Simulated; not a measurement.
# From PBE to G0W0: TlSb4F13 (I4/m), part 4 of 4

How far does one-shot GW move the PBE gap of TlSb4F13 (I4/m)?

PBE, then G0W0 on it, plane waves, PAW. Known limits of the many-body steps: finite bands, screening cutoff and k mesh; no spin-orbit coupling in G0W0; d shells not analysed; screening cutoff under 40 eV in some runs.

So far. Step 3 (The PBE band structure): Over mesh and path the gap is 4.809 eV, from k = (-0.750, 0.250, 0.250) to k = (-0.293, -0.293, 0.293). The least direct gap found is 4.886 eV, at k = (0.250, 0.250, -0.250). On the 4×4×4 mesh alone the same run gives 4.812 eV, so that mesh misses an edge of PBE: 4.812 − 4.809 = +0.003 eV. Step 4 (G0W0 on the 4×4×4 mesh): Over all 14 irreducible mesh points the G0W0 gap is 7.351 eV, from k = (0.000, 0.000, -0.500) to k = (0.250, 0.250, -0.250).

In doubt: masses and optical values from hybrid runs of this build are listed as unsure (in some of the runs), which bears on the screening that GW takes from such a start.

## Step 5: Spin-orbit coupling

This run has two-component orbitals with spin-orbit coupling.

This step: DFT, PBE with spin-orbit coupling, plane waves, PAW; PAW set soft_1.

input.yaml reads:

```yaml
crystal:
  lattice:
    - [-4.8185, 4.8185, 3.292]
    - [4.8185, -4.8185, 3.292]
    - [4.8185, 4.8185, -3.292]
  atoms:
    - { symbol: Tl, position: [0.5, 0.5, 0.0] }
    - { symbol: Sb, position: [0.0066871975, 0.277466579, 0.2841537765] }
    - { symbol: Sb, position: [0.277466579, 0.9933128025, 0.2707793815] }
    - { symbol: Sb, position: [0.9933128025, 0.722533421, 0.7158462235] }
    - { symbol: Sb, position: [0.722533421, 0.0066871975, 0.7292206185] }
    - { symbol: F, position: [0.0, 0.0, 0.0] }
    - { symbol: F, position: [0.5610386725, 0.8772598836, 0.4382985561] }
    - { symbol: F, position: [0.8772598836, 0.4389613275, 0.3162212112] }
    - { symbol: F, position: [0.4389613275, 0.1227401164, 0.5617014439] }
    - { symbol: F, position: [0.1227401164, 0.5610386725, 0.6837787888] }
    - { symbol: F, position: [0.430173073, 0.3339653296, 0.3219280492] }
    - { symbol: F, position: [0.3339653296, 0.0120372804, 0.9037922566] }
    - { symbol: F, position: [0.0120372804, 0.1082450237, 0.6780719508] }
    - { symbol: F, position: [0.1082450237, 0.430173073, 0.0962077434] }
    - { symbol: F, position: [0.569826927, 0.6660346704, 0.6780719508] }
    - { symbol: F, position: [0.6660346704, 0.9879627196, 0.0962077434] }
    - { symbol: F, position: [0.9879627196, 0.8917549763, 0.3219280492] }
    - { symbol: F, position: [0.8917549763, 0.569826927, 0.9037922566] }
kpoints:
  mp_grid: { grid: [4, 4, 4] }
  band_path:
    path:
      - [0.0, 0.0, 0.0]
      - [-0.5, 0.5, 0.0]
      - [-0.5, 0.5, 0.5]
      - [-0.36669062, -0.36669062, 0.36669062]
      - [-0.63330938, 0.36669062, 0.63330938]
      - [-0.75, 0.25, 0.25]
      - [-0.5, 0.0, 0.5]
      - [-0.293352496, -0.293352496, 0.293352496]
      - [0.25, 0.25, -0.25]
    npoints: 1
hamiltonian:
  xc: pbe
  pseudopotentials: { kind: paw_fr, paw: { folder: soft_1 } }
scf:
  occupations: { method: fixed }
  n_extra_bands: 20
magnetization:
  noncollinear: true
  spin_orbit: true
output:
  eigenvalues: true
  forces: true
  stress: true
  write_density: true
  write_potential: true
  elf: true
  volumetric_format: npy
```

On the command line:

```console
$ dft run input.yaml --threads 2 --pin off --max-ram 92160MiB --backend cuda --events-out ev --progress --plain --runs-dir out --devices 1 --max-vram 13GiB
```

Numbers of over 12 decimals in the logs are rounded to 6 here.

Log:

```text
[...]
GPUs: using 1 of 1 available (devices: 1).
[...]
non-collinear run that drives no moment, with spin-orbit: no starting moment large enough to seed its density (crystal.atoms[].spin), no starting occupations that ask for one, no magnetisation constraint and no magnetic field, so the semilocal B_xc is pinned to zero
[...]
GPU FFT provider: cuFFT
GPU libraries: cuBLAS 13.8.2, cuFFT 12.4.0, cuSOLVER 12.3.4
Crystal: 18 atoms, lattice volume = 305.734 Å³
Basis set: ecut = 420 eV, 6007 PW (Γ), exchange–correlation on 108×108×108 points (8 copies of the dense FFT grid, shifted against one another)
Bands: 184, of which v1, the nominal top of the filled ones, is band 164 counted from 1 (163 counted from 0)
Symmetry: 8 space group operations + 8 with time reversal
[...]
k-points: 14 of 64
Projection manifold: j_resolved (fully-relativistic pseudo-atomic orbitals)
[...]
GPU buffer pool allocated for 157464 grid points (all kernels)
[...]
SCF iter   1: F=—  HF=-47952.693235 eV  |F-HF|=—  |Δ(HF+E_count)|=         —  Δρ=1.05e-1  dr2=3.18e1  dr2_m=0.00e0 (ungated)  ethr=3.10e-3  |M|=0.00e0 ∫|m|=0.00e0 μB  |m|>n=0.0e0 m-floor=0.0e0 τ_xc=0.0e0  β_m=0.30  ⟨swp⟩=4.3  Hψ=5667  notcnv=0  defer=198
[...]
spin=Noncollinear: Resta preconditioning applied to the charge; magnetization (m_x, m_y, m_z) channels mix plain (no charge-response kernel on spin).
[...]
site 16: m = (+0.0000, +0.0000, +0.0000) μB, |m| = 0.0000 μB  (R = 0.81 Å)
  site 17: m = (+0.0000, +0.0000, +0.0000) μB, |m| = 0.0000 μB  (R = 0.81 Å)
Free energy (F): -47942.173103 eV
[...]
Internal energy: -47942.173103 eV  (E = F + TS)
E sigma→0 (E₀):  -47942.173103 eV
Fermi energy:    3.132350 eV
[...]
--- Forces (eV/Å), atoms counted from 1 ---
  atom   1  Tl     0.00000000    -0.00000000     0.00000000
  atom   2  Sb     0.00040609    -0.01433500     0.00000000
  atom   3  Sb     0.01433500     0.00040609    -0.00000000
  atom   4  Sb    -0.00040609     0.01433500    -0.00000000
  atom   5  Sb    -0.01433500    -0.00040609     0.00000000
  atom   6  F      0.00000000    -0.00000000    -0.00000000
  atom   7  F      0.00033787     0.00802998     0.00000000
  atom   8  F     -0.00802998     0.00033787     0.00000000
[...]
atom  15  F      0.00421880    -0.00242758     0.00158147
  atom  16  F      0.00242758     0.00421880     0.00158147
  atom  17  F     -0.00421880     0.00242758     0.00158147
  atom  18  F     -0.00242758    -0.00421880     0.00158147
  max |Σ_I F_I| component: 3.47e-18 eV/Å
--- Stress (GPa, compression-positive) ---
        2.053258       0.000000      -0.000000
       -0.000000       2.053258       0.000000
       -0.000000       0.000000       0.945391
  P = ⅓ Tr σ = 1.6840 GPa (16.840 kbar)
--- Band table (eV; the first three rows and the last of 14) ---
  k-point 0: bands = [... 160 lower, 2.9973, 2.9973, 3.0078, 3.0078, 8.0783, 8.0783, 8.4727, 8.4727, ... 16 higher]
  k-point 1: bands = [... 160 lower, 2.9729, 2.9729, 3.0602, 3.0602, 8.1064, 8.1064, 8.2478, 8.2478, ... 16 higher]
  k-point 2: bands = [... 160 lower, 2.8628, 2.8628, 3.0706, 3.0706, 8.1122, 8.1122, 8.3469, 8.3469, ... 16 higher]
  k-point 13: bands = [... 160 lower, 2.9249, 2.9249, 2.9969, 2.9969, 7.8974, 7.8974, 8.0412, 8.0412, ... 16 higher]
[key lines of the parts left out:]
SCF converged after 13 iterations
Magnetization: |M| = 0.0000 μB,  M = (+0.0000, +0.0000, +0.0000) μB
```

Wall time 15 s (1 × NVIDIA H100 80GB HBM3 (shared by 6 runs) with 2 threads of AMD EPYC 7R13 (Zen 3), shared host); peak memory 1.9 GiB; 16 s of CPU time.

Numbers from this step:

```
pressure             : 1.684 GPa
gap                  : 4.756 eV
valence top at       : P
conduction bottom at : k = (-0.293, -0.293, 0.293)
least direct gap     : 4.829 eV
```

Over mesh and listed points the gap is 4.756 eV, from k = (-0.750, 0.250, 0.250) to k = (-0.293, -0.293, 0.293). The least direct gap found is 4.829 eV, at k = (0.250, 0.250, -0.250). On the 4×4×4 mesh alone the same run gives 4.758 eV, so that mesh misses an edge of PBE+SOC: 4.758 − 4.756 = +0.002 eV. PBE+SOC against PBE: 4.756 − 4.809 = −0.053 eV, with the same mesh, set of files (read in its fully relativistic form for the spin-orbit run) and cutoff, and both edges at the same k points. The spin-orbit run sees mesh and listed points alone, so its gap is an upper bound: the coupling can move an edge off these points, and the change over the zone, its sign included where it is small, is not known.

## Step 6: The runs together

Each gap is the least one over the points named; times are wall times on shared hosts, not benchmarks. A G0W0 time includes the run's own self-consistent start. Runs with listed points see these and the mesh alone, so an edge that moves elsewhere is missed. Rows marked * are further runs, not shown as steps, whose inputs differ from the G0W0 step on the same start in the columns given; solver thresholds can differ too. Symmetry makes (-0.750, 0.250, 0.250) and (0.250, 0.250, 0.250) one point.

| level | mesh | files, cutoff | bands summed, screening | points | gap (eV) | valence top | conduction bottom | least direct gap (eV) | time |
| --- | --- | --- | --- | --- | --- | --- | --- | --- | --- |
| PBE | 4×4×4 | soft_1 PAW, 420 eV | - | mesh and path | 4.809 | (-0.750, 0.250, 0.250) | (-0.293, -0.293, 0.293) | 4.886 | 15 s |
| PBE+SOC | 4×4×4 | soft_1 PAW, 420 eV | - | mesh and listed points | 4.756 | (-0.750, 0.250, 0.250) | (-0.293, -0.293, 0.293) | 4.829 | 15 s |
| G0W0@PBE* | 4×4×4 | soft_1 PAW, 420 eV | 251, 39 eV | all 14 irreducible mesh points | 7.495 | (0.250, 0.250, 0.250) | (0.250, 0.250, -0.250) | 7.575 | 39 s |
| G0W0@PBE* | 4×4×4 | soft_1 PAW, 420 eV | 560, 78 eV | all 14 irreducible mesh points | 7.336 | (0.000, 0.000, -0.500) | (0.250, 0.250, -0.250) | 7.405 | 100 s |
| G0W0@PBE | 4×4×4 | soft_1 PAW, 420 eV | 1111, 130 eV | all 14 irreducible mesh points | 7.351 | (0.000, 0.000, -0.500) | (0.250, 0.250, -0.250) | 7.417 | 3.8 min |
| G0W0@PBE* | 2×2×2 | soft_1 PAW, 420 eV | 560, 78 eV | all 4 irreducible mesh points | 7.346 | (0.000, 0.000, -0.500) | (-0.500, -0.500, -0.500) | 7.420 | 22 s |
| G0W0@PBE* | 4×4×4 | soft_1 PAW, 420 eV | 1111, 130 eV, plasmon pole | all 14 irreducible mesh points | 7.412 | (0.000, 0.000, -0.500) | (0.250, 0.250, -0.250) | 7.482 | 9 min |

## Step 7: Summary of results

```
PBE gap over mesh and path                       : 4.809 eV, from k = (-0.750, 0.250, 0.250) to k = (-0.293, -0.293, 0.293)
G0W0@PBE gap over all 14 irreducible mesh points : 7.351 eV, from k = (0.000, 0.000, -0.500) to k = (0.250, 0.250, -0.250)
PBE+SOC gap over mesh and listed points          : 4.756 eV
GW settings                                      : 4×4×4 mesh, 1029 empty bands, screening to 130 eV, PAW set soft_1 files
known limits                                     : finite bands, screening cutoff and k mesh; no spin-orbit coupling in G0W0; d shells not analysed; screening cutoff under 40 eV in some runs
```

In words: Over all 14 irreducible mesh points the G0W0 gap is 7.351 eV, from k = (0.000, 0.000, -0.500) to k = (0.250, 0.250, -0.250). The PBE gap of this run on the mesh is 4.812 eV. Other states bound it: the two that bound the G0W0 gap lie 4.872 eV apart in PBE, so state for state the correction is 7.351 − 4.872 = +2.479 eV, while gap against gap it is 7.351 − 4.812 = +2.539 eV. The valence state moves by 1.693 − 3.075 = −1.382 eV and the conduction state by 9.044 − 7.947 = +1.097 eV, on the run's own scale; how far single levels stand from their limit in bands is not shown. Over mesh and path, PBE puts the conduction bottom at k = (-0.293, -0.293, 0.293), where no G0W0 correction was computed. The G0W0 gap over the whole zone is therefore not known from this run; at its settings it can only be equal to or under the 7.351 eV found, and no correction is carried over from another point. For the start itself the gap is 4.809 eV over mesh and path and 4.812 eV on the mesh of the G0W0 run. From 251 bands and 39 eV to 1111 bands and 130 eV the gap moves by 7.351 − 7.495 = −0.144 eV (rung by rung 7.495, 7.336, 7.351 eV); bands and screening cutoff rise together, so their parts are not told apart. The states that bound the gap change along the series, so no limit is drawn and it is not known. With the 2×2×2 mesh in place of the 4×4×4 mesh and all else as in the G0W0@PBE row with 560 bands, the gap differs by 7.346 − 7.336 = +0.010 eV, and that of the start by 4.859 − 4.812 = +0.047 eV; an edge lies at another k point, so this need not be the shift of one pair of states. With the plasmon pole model in place of the contour deformation model and all else as in the G0W0@PBE row with 1111 bands, the gap differs by 7.412 − 7.351 = +0.061 eV. G0W0 on other starts in this series, not shown as steps and not all at these settings: 8.119 eV on HSE06 (4×4×4, soft_1 PAW, 1111 bands, 130 eV). PBE+SOC against PBE: 4.756 − 4.809 = −0.053 eV, with the same mesh, set of files (read in its fully relativistic form for the spin-orbit run) and cutoff, and both edges at the same k points. The spin-orbit run sees mesh and listed points alone, so its gap is an upper bound: the coupling can move an edge off these points, and the change over the zone, its sign included where it is small, is not known. What spin-orbit coupling does to the G0W0 levels was not computed, so no sum with the G0W0 gap is formed. The G0W0 runs are scalar-relativistic. One-shot GW is known to converge slowly in bands for compounds with shallow d shells. The cell holds Tl; the filling of the d shell and its place against the gap were not analysed here. G0W0 is shown with one set of atomic data (soft_1 PAW), so the error from the files is not known here. A screening cutoff under 40 eV is crude: G0W0@PBE with 251 bands at 39 eV.

[Paths, hosts, dates, memory and timing lines, banners, echoed tables and standing remarks are left out of the program output.]

[Logs are printed without paths, hosts, clocks, repeated set-up lines and the standing remarks that a program may print on its own settings, such as how far it seeks lower states.]

[Runs of the session that timed out or met a known fault of the program may be left out.]

[Cells called generated may have been cut or substituted from an entry of the Crystallography Open Database or the Materials Project.]

[Hosts, paths, dates, database ids (printed as entryN), source tags and the programs' standing remarks are cut or masked in the printed files.]

[Where an RPA ε∞ is given, it is that of the G0W0 mesh and is not shown converged in it. Names of k-points follow the symmetry that the program found, which can be lower than the space group named. Band edges on a path are those of the sampled points; other points can move an edge, and change direct to indirect where valleys lie close.]

[Hybrid gaps are those of their k-mesh and are not shown converged in it.]
